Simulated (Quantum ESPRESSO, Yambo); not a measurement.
A series of runs on AgBr (Bromargyrite).

```xyz
2
Lattice="0.0000 2.8872 2.8872 2.8873 0.0000 2.8872 2.8873 2.8873 0.0000" Properties=species:S:1:pos:R:3 pbc="T T T"
Ag    0.0000    0.0000    0.0000
Br    2.8873    2.8873    2.8873
```

The cell and positions come from the Crystallography Open Database and are kept as given unless a step says otherwise.

Binding of the lowest exciton below the direct gap on several meshes. The term is the screened Coulomb energy of one cell of the mesh. Program: Yambo 5.3.0.

```tsv
run	mesh cell's Coulomb term (eV)	binding (eV)
12×12×12	0.1661	0.158
10×10×10	0.1992	0.182
4×4×4	0.4339	0.371
```

Fit the values against the mesh cell's Coulomb term by a straight line and predict the withheld run, 6×6×6 (mesh cell's Coulomb term = 0.3239). How good is the prediction?

Least squares: the means are x = 0.2664 and y = 0.237 eV; Σ(x − x̄)(y − ȳ) = 0.03407 and Σ(x − x̄)² = 0.04264, so the slope is 0.7989.

binding: 0.024 +0.7989 x eV, with an r.m.s. residual of 0.001 eV. It predicts 0.283 eV; the run gave 0.283 eV, a miss of +0.000 eV, 0 % of the range of the series. The prediction is good.

The binding follows the mesh's own term while the mesh is too coarse to resolve the exciton, and levels off only beyond that, so no converged binding can be read from this line.

Limits: not at the basis limit; d shell near the gap, gap tends to lie low; no spin-orbit coupling; coarse k mesh.

Wall times in the study that this comes from, which may hold more runs than are used here (PBE, AgBr, 2 atoms, cutoff 76 Ry), all on 4 MPI ranks of Arm Neoverse V2, shared host:

| program | run | k-mesh | bands | wall time |
| --- | --- | --- | --- | --- |
| Quantum ESPRESSO's pw.x | SCF | 6×6×6 | – | 5.7 s |
| Quantum ESPRESSO's pw.x | states at fixed density | 6×6×6 | 29 | 2.4 s |
| Quantum ESPRESSO's pw.x | states at fixed density | 10×10×10 | 29 | 5.6 s |
| Quantum ESPRESSO's pw.x | states at fixed density | 12×12×12 | 29 | 7.9 s |

Each time is that of one step. Some steps read the files of earlier runs, which need not all be listed here.

[Paths, hosts, dates, memory and timing lines, banners, echoed tables and standing remarks are left out of the program output.]

[Logs are printed without paths, hosts, clocks, repeated set-up lines and the standing remarks that a program may print on its own settings, such as how far it seeks lower states.]

[Runs of the session that timed out or met a known fault of the program may be left out.]

[Hosts, paths, dates, database ids (printed as entryN), source tags and the programs' standing remarks are cut or masked in the printed files.]

[This study's Quantum ESPRESSO runs used version 7.5.]
